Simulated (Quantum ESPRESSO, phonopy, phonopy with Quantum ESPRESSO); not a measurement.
# Grüneisen parameters and expansion of AlAs (F-43m), part 8 of 8

Aim: how the vibrations of AlAs shift with volume, and the expansion that follows.

Measurements to reproduce:
- heat capacity C_P per formula unit 45.8 J/mol/K and bulk modulus 77 GPa near room temperature (given in “High-Throughput Prediction of Finite-Temperature Properties using the Quasi-Harmonic Approximation”, 2016, arXiv:1603.06924)

Quantum ESPRESSO 7.5; DFT LDA, scalar-relativistic, plane waves, PseudoDojo norm-conserving pseudopotentials.

So far. Step 24 (Lattice dynamics at this volume, V/V0 0.97): The time given is that of the 2 pw.x runs on displaced cells behind this step. Step 25 (Ground state at this cell, V/V0 1.05): The run ends at a pressure of -3.38 GPa.

## Step 26: Born charges and dielectric tensor

In a polar crystal the Born charges and ε∞ give the long-range dipole term that a finite supercell misses. They are those of this k-mesh and were not tested on a denser one; where the gap is small they converge slowly, and the LO modes with them.

ph.in reads:

```
phonons
&inputph
   prefix = 'x'
   outdir = './tmp'
   fildyn = 'x.dyn'
   tr2_ph = 1.0d-18
   epsil = .true.
/
0.000000000 0.000000000 0.000000000
```

scf.in reads:

```
&control
   calculation = 'scf'
   prefix = 'x'
   outdir = './tmp'
   pseudo_dir = './pseudo'
   tprnfor = .true.
   tstress = .true.
/
&system
   ibrav = 0
   nat = 2
   ntyp = 2
   ecutwfc = 80.0
   occupations = 'fixed'
   nbnd = 11
/
&electrons
   conv_thr = 1.0d-12
   mixing_beta = 0.7
   electron_maxstep = 100
/
ATOMIC_SPECIES
 Al     26.9815  Al.upf
 As     74.9216  As.upf
CELL_PARAMETERS angstrom
     0.000000000    2.857423622    2.857423622
     2.857423622    0.000000000    2.857423622
     2.857423622    2.857423622    0.000000000
ATOMIC_POSITIONS crystal
 Al     0.000000000   0.000000000   0.000000000
 As     0.250000000   0.250000000   0.250000000
K_POINTS automatic
 8 8 8 0 0 0
```

Launch:

```sh
OMP_NUM_THREADS=1 mpirun -n 8 ph.x -nk 8 -in ph.in > ph.out
```

Log:

```text
[banner, memory and clock lines left out]
Program PHONON v.7.5

     ./tmp/x.save/

     IMPORTANT: XC functional enforced from input :
     Exchange-correlation= PW
                           (   1   4   0   0   0   0   0)
     Any further DFT definition will be discarded
     Please, verify this is what you really want

     G-vector sticks info

     Reading collected, re-writing distributed wavefunctions in ./tmp/

     Number and degeneracy of irreps per q-point
       N         xq(1)         xq(2)         xq(3)   N irreps
[...]
freq (    1) =       0.082202 [THz] =       2.741951 [cm-1]
     freq (    2) =       0.082202 [THz] =       2.741951 [cm-1]
     freq (    3) =       0.082202 [THz] =       2.741951 [cm-1]
     freq (    4) =      10.178286 [THz] =     339.511067 [cm-1]
     freq (    5) =      10.178286 [THz] =     339.511067 [cm-1]
     freq (    6) =      10.178286 [THz] =     339.511067 [cm-1]
 **************************************************************************

     Mode symmetry, T_d (-43m)  point group:

     freq (   1-   3) =          2.7  [cm-1]   --> T_2  G_15 P_4   I+R
     freq (   4-   6) =        339.5  [cm-1]   --> T_2  G_15 P_4   I+R
```

Run time: 1.7 min. Hardware: 8 MPI ranks of Arm Neoverse V1, shared host.

ε∞:

```
10.47  0.00  0.00
 0.00 10.47  0.00
 0.00  0.00 10.47
```

The Born charges sum to zero within 0.091 e; the rest is removed before use. Acoustic frequencies in this log differ from zero by the error of the sum rule, which ph.x does not impose.

## Step 27: Forces on a displaced cell

One atom (for the harmonic constants) or a pair of atoms (for the cubic ones) is moved by a few hundredths of an ångström; the forces on all atoms give a column of force constants. The threshold is tight because the forces are small.

System of this step: AlAs. Symmetry: Cm, No. 8, monoclinic system. The conventional cell has a = 13.998 Å, b = 8.082 Å, c = 8.082 Å, α = 90.00°, β = 125.26°, γ = 90.00°. Al has 4 As at 2.46 to 2.49 Å nearest. Nearest to Al lie 4 As at 2.47 Å. Al has 4 As at 2.47 Å nearest. Al has 4 As at 2.47 Å nearest. Farther neighbours are not listed.

disp-00001.in reads:

```
&control
   calculation = 'scf'
   prefix = 'x'
   outdir = './tmp'
   pseudo_dir = './pseudo'
   tprnfor = .true.
   disk_io = 'none'
/
&system
   ibrav = 0
   nat = 16
   ntyp = 2
   ecutwfc = 80.0
   occupations = 'fixed'
   nbnd = 74
/
&electrons
   conv_thr = 1.0d-11
   mixing_beta = 0.7
   electron_maxstep = 100
/
ATOMIC_SPECIES
 Al     26.9815  Al.upf
 As     74.9216  As.upf
CELL_PARAMETERS angstrom
     0.000000000    5.714847245    5.714847245
     5.714847245    0.000000000    5.714847245
     5.714847245    5.714847245    0.000000000
ATOMIC_POSITIONS crystal
 Al     0.002474631   0.000000000   0.000000000
 Al     0.500000000   0.000000000   0.000000000
 Al     0.000000000   0.500000000   0.000000000
 Al     0.500000000   0.500000000   0.000000000
 Al     0.000000000   0.000000000   0.500000000
 Al     0.500000000   0.000000000   0.500000000
 Al     0.000000000   0.500000000   0.500000000
 Al     0.500000000   0.500000000   0.500000000
 As     0.125000000   0.125000000   0.125000000
 As     0.625000000   0.125000000   0.125000000
 As     0.125000000   0.625000000   0.125000000
 As     0.625000000   0.625000000   0.125000000
 As     0.125000000   0.125000000   0.625000000
 As     0.625000000   0.125000000   0.625000000
 As     0.125000000   0.625000000   0.625000000
 As     0.625000000   0.625000000   0.625000000
K_POINTS automatic
 3 3 3 0 0 0
```

Launch:

```sh
OMP_NUM_THREADS=1 mpirun -n 4 pw.x -nk 4 -in disp-00001.in > disp-00001.out
```

Log:

```text
[banner, memory and clock lines left out]
Program PWSCF v.7.5

     Message from routine setup:
     using ibrav=0 with symmetry is DISCOURAGED, use correct ibrav instead

     G-vector sticks info

     bravais-lattice index     =            0
     lattice parameter (alat)  =      15.2728  a.u.
     unit-cell volume          =    2519.0714 (a.u.)^3
     number of atoms/cell      =           16
     number of atomic types    =            2
     number of electrons       =       144.00
[...]
atom    1 type  1   force =    -0.00017570   -0.00508453   -0.00508453
     atom    2 type  1   force =     0.00000511    0.00072802    0.00072802
     atom    3 type  1   force =     0.00036046   -0.00054231    0.00036867
[...]
atom   15 type  2   force =    -0.00006144    0.00000856    0.00000856
     atom   16 type  2   force =     0.00005994    0.00000600    0.00000600

     Total force =     0.008755     Total SCF correction =     0.000021
     Message from routine punch:
     Nothing written, as per user request (disk_io='none')
[key lines of the parts left out:]
!    total energy              =   -1733.93456264 Ry
convergence has been achieved in  13 iterations
```

Run time: 5.4 min. Hardware: 4 MPI ranks.

## Step 28: Phonons, V/V0 1.05

This step: DFT LDA, scalar-relativistic, plane waves, PseudoDojo norm-conserving pseudopotentials (phonopy with Quantum ESPRESSO 4.10.0 / 7.5).

It took 5.5 min on 8 threads.

Phonopy, LO-TO term from ph.x's tensors. Phonon branches along the path, in cm⁻¹:

| point | branch 1 | branch 2 | branch 3 | branch 4 | branch 5 | branch 6 |
| --- | --- | --- | --- | --- | --- | --- |
| Γ | 0 | 0 | 0 | 340 | 340 | 374 |
| halfway | 70 | 70 | 142 | 324 | 324 | 374 |
| X | 102 | 102 | 201 | 306 | 306 | 372 |
| halfway | 100 | 118 | 199 | 308 | 308 | 367 |
| U | 95 | 142 | 192 | 313 | 314 | 355 |
| jump to K | 95 | 142 | 192 | 313 | 314 | 355 |
| halfway | 59 | 96 | 145 | 330 | 332 | 358 |
| Γ | 0 | 0 | 0 | 340 | 340 | 374 |
| halfway | 52 | 52 | 137 | 333 | 333 | 364 |
| L | 75 | 75 | 201 | 326 | 326 | 349 |
| halfway | 89 | 125 | 193 | 318 | 327 | 344 |
| W | 120 | 134 | 190 | 308 | 324 | 346 |
| halfway | 111 | 119 | 196 | 307 | 312 | 362 |
| X | 102 | 102 | 201 | 306 | 306 | 372 |

The phonon branches as a text plot (rows in cm⁻¹):

```
    366 |****************        **************              ****
    351 |                ***  ***              **************
    335 |*****              ********************     *
    319 |     *****      *****                  **************
    304 |          *******                              *********
    288 |
    273 |
    257 |
    242 |
    226 |
    210 |
    195 |          *********                    *****************
    179 |         *         **                 *
    164 |       **            **             **
    148 |     **          **    *
    132 |                *  **              *         *******
    117 |    *         **     ** **                  *   ******
    101 |          ********     *          *        *  **     ***
     86 |       ***        ***     **             *****
     70 |  ** **              ** **      **    *****
     55 |    *                  *           ***
     39 | ***                    *****  *  *
     23 | *                          *   **
      8 |*                            ***
         Γ           X  U|K            Γ         L        W     X
```

No mode is imaginary beyond numerical noise along the path. The highest zone-centre mode (no LO–TO term) moved by -5.5 % for a volume change of +5.0 %.

The time given is that of the 2 pw.x runs on displaced cells behind this step.

## Step 29: Mode Grüneisen parameters

This step: DFT LDA, scalar-relativistic, plane waves, PseudoDojo norm-conserving pseudopotentials (phonopy 4.10.0).

Numbers from this step:

```yaml
share_of_modes_with_a_negative_grueneisen_parameter: 0.333
```

Mean Grüneisen, by row:

| T (K) | heat-capacity-weighted mean | root mean square |
| --- | --- | --- |
| 50 | -0.872 | 1.22 |
| 100 | -0.242 | 1.182 |
| 200 | 0.249 | 1.205 |
| 300 | 0.366 | 1.213 |
| 500 | 0.429 | 1.218 |
| 800 | 0.45 | 1.219 |

Table of mean mode Grueneisen parameter by wavenumber:

| wavenumber (cm⁻¹) | mean mode Grueneisen parameter |
| --- | --- |
| 7 | - |
| 20 | -1.46 |
| 33 | -1.26 |
| 46 | -1.18 |
| 59 | -1.28 |
| 72 | -1.4 |
| 86 | -1.28 |
| 99 | -0.973 |
| 112 | -0.46 |
| 125 | -0.253 |
| 138 | -0.142 |
| 151 | 0.804 |
| 164 | 0.922 |
| 178 | 0.948 |
| 191 | 0.963 |
| 204 | 1.01 |
| 217 | 1.12 |
| 230 | - |
| 243 | - |
| 256 | - |
| 270 | - |
| 283 | - |
| 296 | - |
| 309 | - |
| 322 | - |
| 335 | 1.51 |
| 348 | 1.33 |
| 362 | 1.26 |
| 375 | 1.19 |
| 388 | 1.04 |

Volume series, by row:

| V/V0 | V (Å³/atom) | pressure (GPa) | E - E0 (meV/atom) | gap (eV) | zero-point energy (meV/atom) | lowest on the path (cm⁻¹) | highest at Gamma without the LO-TO term (cm⁻¹) |
| --- | --- | --- | --- | --- | --- | --- | --- |
| 0.97 | 21.55 | 2.388 | 5.274 | 1.268 | 45.63 | 0 | 372.3 |
| 0.985 | 21.89 | 1.113 | 1.368 | 1.295 | 44.98 | 0 | 365.8 |
| 1 | 22.22 | -0.063 | 0 | 1.32 | 44.34 | 0 | 359.5 |
| 1.015 | 22.55 | -1.153 | 1.006 | 1.345 | 43.69 | 0 | 353.4 |
| 1.03 | 22.89 | -2.157 | 4.175 | 1.368 | 43.05 | 0 | 347.4 |
| 1.05 | 23.33 | -3.383 | 11.54 | 1.398 | 42.23 | 0 | 339.7 |

The optical frequency at Gamma without the LO-TO term, mode 4 by V/V0:

| V/V0 | optical frequency at Gamma without the LO-TO term, mode 4 (cm⁻¹) |
| --- | --- |
| 0.9700 | 372 |
| 0.9850 | 366 |
| 1.0000 | 359 |
| 1.0150 | 353 |
| 1.0300 | 347 |
| 1.0500 | 340 |

Grüneisen at points, by row:

| point | branch | frequency (cm⁻¹) | mode Grüneisen parameter |
| --- | --- | --- | --- |
| Γ | 4 | 359.5 | 1.15 |
| Γ | 6 | 394.1 | 1.06 |
| X | 1 | 95.2 | -1.73 |
| X | 3 | 212.8 | 1.12 |
| X | 4 | 332.7 | 1.65 |
| X | 6 | 390.1 | 0.95 |
| U | 1 | 88.9 | -1.7 |
| U | 2 | 139.4 | -0.52 |
| U | 3 | 203.1 | 1.12 |
| U | 4 | 336.5 | 1.41 |
| U | 5 | 338 | 1.56 |
| U | 6 | 375.8 | 1.18 |
| K | 1 | 88.9 | -1.7 |
| K | 2 | 139.4 | -0.52 |
| K | 3 | 203.1 | 1.12 |
| K | 4 | 336.5 | 1.41 |
| K | 5 | 338 | 1.56 |
| K | 6 | 375.8 | 1.18 |
| L | 1 | 70.4 | -1.66 |
| L | 3 | 209.9 | 0.83 |
| L | 4 | 348.9 | 1.37 |
| L | 6 | 368.9 | 1.14 |
| W | 1 | 115.8 | -0.97 |
| W | 2 | 131.6 | -0.52 |
| W | 3 | 201.4 | 1.15 |
| W | 4 | 334.4 | 1.65 |
| W | 5 | 343.1 | 1.14 |
| W | 6 | 370.1 | 1.36 |

The printed pressures lie 0.13 GPa below −dE/dV of the same runs on average, in a series that spans 5.8 GPa: energy and stress disagree, as they do when the basis is incomplete, so the pressures are not converged.

## Step 30: Quasi-harmonic fit by phonopy

Numbers from this step:

```yaml
volume_expansion_coefficient_at_300_k: 8.83 1e-6/K
isothermal_bulk_modulus_at_300_k: 71.98 GPa
c_p_at_300_k: 21.98 J/mol-atom/K
grueneisen_parameter_at_300_k: 0.39
```

The energy (each curve on its own zero) by volume; values in meV/atom:

| volume (Å³/atom) | static | F at 0 K | F at 300 K | F at 900 K |
| --- | --- | --- | --- | --- |
| 21.553 | 5.27 | 6.92 | 7.05 | 9.36 |
| 21.886 | 1.37 | 2.37 | 2.54 | 4.17 |
| 22.220 | 0 | 0.35 | 0.49 | 1.24 |
| 22.553 | 1.01 | 0.71 | 0.74 | 0.45 |
| 22.886 | 4.17 | 3.24 | 3.14 | 1.76 |
| 23.331 | 11.5 | 9.77 | 9.4 | 6.38 |

Phonopy-qha, vinet fit of F(V) at each temperature; no electronic free energy. Qha vinet, by row:

| T (K) | fitted volume (Å³/atom) | alpha_V (1e-6/K) | B_T (GPa) | C_P (J/mol-atom/K) | Grueneisen |
| --- | --- | --- | --- | --- | --- |
| 100 | 22.33 | -2.34 | 73.79 | 11.61 | -0.1998 |
| 150 | 22.33 | 2 | 73.39 | 16.18 | 0.122 |
| 200 | 22.33 | 5.27 | 72.94 | 19.09 | 0.271 |
| 250 | 22.34 | 7.41 | 72.46 | 20.86 | 0.3465 |
| 300 | 22.35 | 8.83 | 71.98 | 21.98 | 0.3896 |
| 350 | 22.36 | 9.82 | 71.49 | 22.71 | 0.4168 |
| 400 | 22.37 | 10.54 | 71.01 | 23.22 | 0.4353 |
| 450 | 22.38 | 11.1 | 70.52 | 23.58 | 0.4488 |
| 500 | 22.39 | 11.56 | 70.04 | 23.85 | 0.4591 |
| 550 | 22.41 | 11.94 | 69.57 | 24.05 | 0.4674 |
| 600 | 22.42 | 12.27 | 69.1 | 24.21 | 0.4743 |
| 650 | 22.43 | 12.56 | 68.64 | 24.34 | 0.4803 |
| 700 | 22.45 | 12.82 | 68.18 | 24.45 | 0.4855 |
| 750 | 22.46 | 13.06 | 67.72 | 24.54 | 0.4902 |
| 800 | 22.48 | 13.29 | 67.28 | 24.61 | 0.4946 |
| 850 | 22.49 | 13.51 | 66.84 | 24.68 | 0.4986 |

Volume expansion coefficient, phonopy-qha, Vinet against temperature:

| temperature (K) | volume expansion coefficient, phonopy-qha, Vinet (1e-6/K) |
| --- | --- |
| 75 | -4.05 |
| 125 | -0.12 |
| 150 | 2 |
| 200 | 5.27 |
| 225 | 6.45 |
| 275 | 8.19 |
| 300 | 8.83 |
| 350 | 9.82 |
| 375 | 10.2 |
| 425 | 10.8 |
| 450 | 11.1 |
| 500 | 11.6 |
| 525 | 11.8 |
| 575 | 12.1 |
| 600 | 12.3 |
| 650 | 12.6 |
| 675 | 12.7 |
| 725 | 12.9 |
| 750 | 13.1 |
| 800 | 13.3 |
| 825 | 13.4 |
| 875 | 13.6 |

The fit gives a volume expansion of 8.83 × 10⁻⁶/K at 300 K.

## Step 31: Results

```json
{"volume expansion coefficient at 300 K": "8.83 1e-6/K", "isothermal bulk modulus at 300 K": "71.98 GPa", "C_P at 300 K": "21.98 J/mol-atom/K", "Grüneisen parameter at 300 K": "0.39", "mean mode Grüneisen parameter at 300 K": "0.366"}
```

**Reading.** Near room temperature AlAs expands by 8.83 × 10⁻⁶/K in volume by LDA, with C_P = 22.0 J/(mol K) per mole of atoms and B_T = 72.0 GPa. At low temperature the volume shrinks on warming, because modes with negative Grüneisen parameters outweigh the rest; the coefficient turns positive near 130 K. The q-mesh is coarse, and the expansion can converge slowly with it. C_P at room temperature is 88 % of the classical 3R an atom, so the stiffest modes are still partly frozen out. A measured bulk modulus near room temperature is 77 GPa (arXiv:1603.06924); the calculated 72.0 GPa differs by -7 %. The table does not say whether its value is isothermal or adiabatic. A measured heat capacity per formula unit near room temperature is 45.8 J/mol/K (arXiv:1603.06924); the calculated 44.0 J/mol/K differs by -4 %. The heat-capacity-weighted Grüneisen parameter goes from -0.872 at 50 K to 0.45 at 800 K; 33 % of the modes stiffen on expansion. Weighting γ by the density of states and each mode's heat capacity at 300 K, the lowest third of the frequency range (cuts at 130 and 270 cm⁻¹) pulls the cell inward, while the rest pushes it outward. Among the labelled points γ is largest for branch 4 at X (333 cm⁻¹, 1.6) and most negative for branch 1 at X (95.2 cm⁻¹, -1.7). The supercell is small: only its own wavevectors are exact, and branches between them are interpolated and can be misplaced. The printed pressures lie 0.13 GPa below −dE/dV of the same runs on average, in a series that spans 5.8 GPa: energy and stress disagree, as they do when the basis is incomplete, so the pressures are not converged.

[Logs are printed without paths, hosts, clocks, repeated set-up lines and the standing remarks that a program may print on its own settings, such as how far it seeks lower states.]

[Hosts, paths, dates, database ids (printed as entryN), source tags and the programs' standing remarks are cut or masked in the printed files.]

[A step with changed settings may run another functional than the one named; its input shows which.]

[Of the runs on displaced cells, only some may be shown.]
